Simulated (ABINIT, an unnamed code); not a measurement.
# A GW chain in ABINIT: BN (P6_3/mmc), part 3 of 3

Aim: the G0W0 gap of BN (P6_3/mmc) on PBE, step by step.

ABINIT 10.8.3; PBE and many-body steps on it, plane waves. Known limits of the many-body steps: not at the basis limit; coarse k mesh.

So far. Step 4 (Empty states on the mesh, 6×6×4 mesh, 86 bands): On this mesh the gap is 4.314 eV. Step 5 (Screening, 6×6×4 mesh, 78 bands, screening to 149.7 eV): Local fields lower ε∞ by 7 %. On a Γ-centred mesh this coarse the value itself is usually too large, while a short band sum pulls it down.

## 6. Self-energy, 6×6×4 mesh, 78 bands, screening to 149.7 eV

The self-energy is evaluated for the states that the input lists, and the levels follow from it, in one-shot runs by the linearised quasiparticle equation.

This step: G0W0 on PBE, plane waves, norm-conserving pseudopotentials.

File run.abi:

```
acell 3*1.0 Angstrom
rprim 
  2.503989999987 0.000000000003 0.000000000000
  -1.251994999996 2.168518950810 0.000000000000
  0.000000000000 0.000000000000 6.661200000000
ntypat 2
znucl 5 7
natom 4
typat 1 1 2 2
xred 
  0.333333333333 0.666666666667 0.250000000000
  0.666666666667 0.333333333333 0.750000000000
  0.333333333333 0.666666666667 0.750000000000
  0.666666666667 0.333333333333 0.250000000000
pp_dirpath "pseudos"
pseudos "B.upf, N.upf"
ecut 36
ngkpt 6 6 4
nshiftk 1
shiftk 0 0 0
kptopt 1
chksymbreak 0
istwfk *1
occopt 1
irdwfk 1
optdriver 4
nband 78
gwcalctyp 0
ecutsigx 36
symsigma 1
nkptgw 3
kptgw 
  0.3333333333 0.3333333333 0.5000000000
  0.5000000000 0.0000000000 0.0000000000
  0.0000000000 0.0000000000 0.0000000000
bdgw 
  7 10
  7 10
  7 10
ecuteps 5.5
irdscr 1
ppmodel 1
indata_prefix "in"
outdata_prefix "out"
tmpdata_prefix "tmp"
```

Command:

```bash
OMP_NUM_THREADS=1 mpirun -n 8 abinit run.abi > log
```

Numbers of over 12 decimals in the logs are rounded to 6 here.

Log:

```text
.Version 10.8.3 of ABINIT. v10.8.2 released Aug 2026.

 Symmetries : space group P6_3/m m c (#194); Bravais hP (primitive hexag.)
[... echo of the input left out ...]
== DATASET  1 ==================================================================
-   mpi_nproc: 8, omp_nthreads: 1 (-1 if OMP is not activated)

--- !DatasetInfo
iteration_state: {dtset: 1, }
dimensions: {natom: 4, nkpt: 21, mband: 78, nsppol: 1, nspinor: 1, nspden: 1, mpw: 2542, }
cutoff_energies: {ecut:  36.0, pawecutdg:  -1.0, }
electrons: {nelect:   1.60000000E+01, charge:   0.00000000E+00, occopt:   1.00000000E+00, tsmear:   1.00000000E-02, }

 SIGMA: Calculation of the GW corrections

 Based on a program developped by R.W. Godby, V. Olevano, G. Onida, and L. Reining.
 Incorporated in ABINIT by V. Olevano, G.-M. Rignanese, and M. Torrent.
.Using double precision arithmetic ; gwpc =  8

[... cell and pseudopotentials left out ...]
--------------------------------------------------------------------------------

 ==== K-mesh for the wavefunctions ====
 Number of points in the irreducible wedge :    21
[... list of points left out ...]
 Together with 24 symmetry operations and time-reversal symmetry
 yields   144 points in the full Brillouin Zone.

 ==== Q-mesh for screening function ====
 Number of points in the irreducible wedge :    21
[... list of points left out ...]
 Together with 24 symmetry operations and time-reversal symmetry
 yields   144 points in the full Brillouin Zone.

 vcoul_init : cutoff-mode = AUXILIARY_FUNCTION
 q-points for optical limit:   1
     1)      0.000010    0.000020    0.000030
 setmesh: FFT mesh size selected  =    24x   24x   72
          total number of points  =        41472

 Number of electrons calculated from density =   16.0000; Expected =   16.0000
 average of density, n =  0.065550
 r_s =    1.5386
 omega_plasma =   24.6969 [eV]

 === KS Band Gaps ===
  >>>> For spin  1
   Minimum direct gap =   4.6696 [eV], located at k-point      :   0.3333  0.3333  0.5000
   Fundamental gap    =   4.3142 [eV], Top of valence bands at :   0.3333  0.3333  0.5000
                                       Bottom of conduction at :   0.5000  0.0000  0.0000
 SIGMA fundamental parameters:
 PLASMON POLE MODEL  1
 number of plane-waves for SigmaX                 2481
 number of plane-waves for SigmaC and W            151
 number of plane-waves for wavefunctions          2481
 number of bands                                    78
 number of independent spin polarizations            1
 number of spinorial components                      1
 number of k-points in IBZ                          21
 number of q-points in IBZ                          21
 number of symmetry operations                      24
 number of k-points in BZ                          144
 number of q-points in BZ                          144
 number of frequencies for dSigma/dE                 9
 frequency step for dSigma/dE [eV]                0.25
 number of omega for Sigma on real axis              0
 max omega for Sigma on real axis  [eV]           0.00
 zcut for avoiding poles [eV]                     0.10

 EPSILON^-1 parameters (SCR file):
 dimension of the eps^-1 matrix on file            151
 dimension of the eps^-1 matrix used               151
 number of plane-waves for wavefunctions          2481
 number of bands                                    78
 number of q-points in IBZ                          21
 number of frequencies                               2
 number of real frequencies                          1
 number of imag frequencies                          1

 matrix elements of self-energy operator (all in [eV])

 Perturbative Calculation

--- !SelfEnergy_ee
iteration_state: {dtset: 1, }
kpoint     : [   0.333,    0.333,    0.500, ]
spin       : 1
KS_gap     :    4.670
QP_gap     :    6.195
Delta_QP_KS:    1.526
data: !SigmaeeData |
     Band     E0 <VxcDFT>   SigX SigC(E0)      Z dSigC/dE  Sig(E)    E-E0       E
        7   2.782 -16.630 -19.896   2.589   0.807  -0.239 -17.177  -0.546   2.236
        8   2.782 -16.630 -19.896   2.589   0.807  -0.239 -17.177  -0.546   2.236
        9   7.451 -10.920  -5.627  -4.117   0.833  -0.200  -9.941   0.980   8.431
       10   7.451 -10.920  -5.627  -4.117   0.833  -0.200  -9.941   0.980   8.431

--- !SelfEnergy_ee
iteration_state: {dtset: 1, }
kpoint     : [   0.500,    0.000,    0.000, ]
spin       : 1
KS_gap     :    4.750
QP_gap     :    6.219
Delta_QP_KS:    1.468
data: !SigmaeeData |
     Band     E0 <VxcDFT>   SigX SigC(E0)      Z dSigC/dE  Sig(E)    E-E0       E
        7   1.355 -14.859 -18.586   2.683   0.807  -0.240 -15.701  -0.843   0.513
        8   2.345 -16.389 -19.872   2.714   0.805  -0.242 -17.008  -0.618   1.727
        9   7.096 -10.292  -5.356  -3.925   0.841  -0.190  -9.442   0.850   7.946
       10   8.440 -12.487  -6.975  -4.046   0.826  -0.210 -11.276   1.211   9.651

--- !SelfEnergy_ee
iteration_state: {dtset: 1, }
kpoint     : [   0.000,    0.000,    0.000, ]
spin       : 1
KS_gap     :    6.581
QP_gap     :    7.708
Delta_QP_KS:    1.127
data: !SigmaeeData |
     Band     E0 <VxcDFT>   SigX SigC(E0)      Z dSigC/dE  Sig(E)    E-E0       E
        7   1.476 -18.428 -22.714   3.367   0.814  -0.229 -19.176  -0.747   0.728
        8   1.476 -18.428 -22.714   3.367   0.814  -0.229 -19.176  -0.747   0.728
        9   8.056  -8.607  -4.485  -3.679   0.855  -0.170  -8.228   0.380   8.436
       10  13.045 -13.671  -7.109  -4.686   0.805  -0.243 -12.162   1.509  14.554

== END DATASET(S) ==============================================================
================================================================================

 -outvars: echo values of variables after computation  --------
           etotal      0.0000000000E+00
            nband          78
             nkpt          21
          spgroup         194
 [... the other variables as echoed above ...]

 Calculation completed.
```

Numbers from this step:

| Property | Result |
| --- | --- |
| G0W0 gap on the points computed | 5.710 eV |
| starting gap on the mesh | 4.314 eV |
| k of the valence top | 0.3333, 0.3333, 0.5 |
| k of the conduction bottom | 0.5, 0, 0 |
| Z at the valence top | 0.807 |
| Z at the conduction bottom | 0.841 |
| least direct G0W0 gap on the computed points | 6.195 eV |

The gap on the mesh goes from 4.31 eV to 5.71 eV, a correction of +1.40 eV. The start differs from the 4.43 eV found before because the two sample other k points.

Limits: finite bands, cutoff and mesh; coarse k mesh. v1 is the top filled band, c1 the lowest empty one. Levels before and after the correction, in eV, zero at the valence-band top of each column:

```csv
,conduction bottom,valence top
Kohn-Sham,4.31,0.00
G0W0,5.71,0.00
```

```csv
,level,energy (eV)
Kohn-Sham,(0.333 0.333 0.5) v2-v1,0.000
Kohn-Sham,(0.333 0.333 0.5) c1-c2,4.670
Kohn-Sham,(0.5 0 0) v2,-1.427
Kohn-Sham,(0.5 0 0) v1,-0.436
Kohn-Sham,(0.5 0 0) c1,4.314
Kohn-Sham,(0.5 0 0) c2,5.659
G0W0,(0.333 0.333 0.5) v2-v1,0.000
G0W0,(0.333 0.333 0.5) c1-c2,6.195
G0W0,(0.5 0 0) v2,-1.723
G0W0,(0.5 0 0) v1,-0.509
G0W0,(0.5 0 0) c1,5.710
G0W0,(0.5 0 0) c2,7.415
```

## 8. Results

| Property | Result |
| --- | --- |
| PBE gap | 4.29 eV, indirect |
| G0W0 gap on the mesh | 5.71 eV |
| G0W0 gap over the zone (rigid shift) | 5.69 eV |
| GW settings | 6×6×4 mesh, 78 bands, screening to 149.7 eV, Godby-Needs plasmon pole |
| known limits | not at the basis limit; coarse k mesh |

G0W0 moves the gap on the mesh from 4.31 eV to 5.71 eV (+1.40 eV), with Z of 0.81 and 0.84 at the edges. The mesh misses the band edges by 0.02 eV in all; a rigid shift gives 5.69 eV for the zone. Local fields lower the RPA ε∞ on this mesh from 4.55 to 4.23; a Γ-centred mesh this coarse tends to raise both, most where the direct gap is narrow, while a short band sum lowers them. Only 3 of the mesh's irreducible points were corrected, so a valley elsewhere could overtake. Against experiment, by G0W0@PBE: the direct gap of 6.19 eV lies +0.21 eV from the measured 5.98 eV (exciton, quoted 2008). An exciton line or allowed optical edge lies below the quasiparticle gap by the binding energy; a forbidden edge can push the onset above it. The calculation has static nuclei and no excitons; a measured gap holds zero-point and thermal motion, which mostly lowers it. Bands and cutoff are finite, so the gap is not at the basis limit. The miss can reach some tenths of an eV and take either sign; the mesh is an error of its own. In the G0W0 run levels were corrected at 3 k points alone, so a gap called «on the mesh» is the least over those, and an edge elsewhere would be missed. The 6×6×4 mesh is coarse for this cell, which bears on the long-range parts of exchange and screening.

[Paths, hosts, dates, memory and timing lines, banners, echoed tables and standing remarks are left out of the program output.]

[Logs are printed without paths, hosts, clocks, repeated set-up lines and the standing remarks that a program may print on its own settings, such as how far it seeks lower states.]

[Runs of the session that timed out or met a known fault of the program may be left out.]

[Hosts, paths, dates, database ids (printed as entryN), source tags and the programs' standing remarks are cut or masked in the printed files.]

[G0W0 gaps are taken among the corrected bands and points alone; a level outside them can change the order at an edge.]

[Where the unnamed code stands beside ABINIT at settings called matched, ABINIT's density can come from a denser mesh and the files from another edition; pairs whose starting gaps differed by over 0.03 eV were left out, so agreement reads better than it is.]
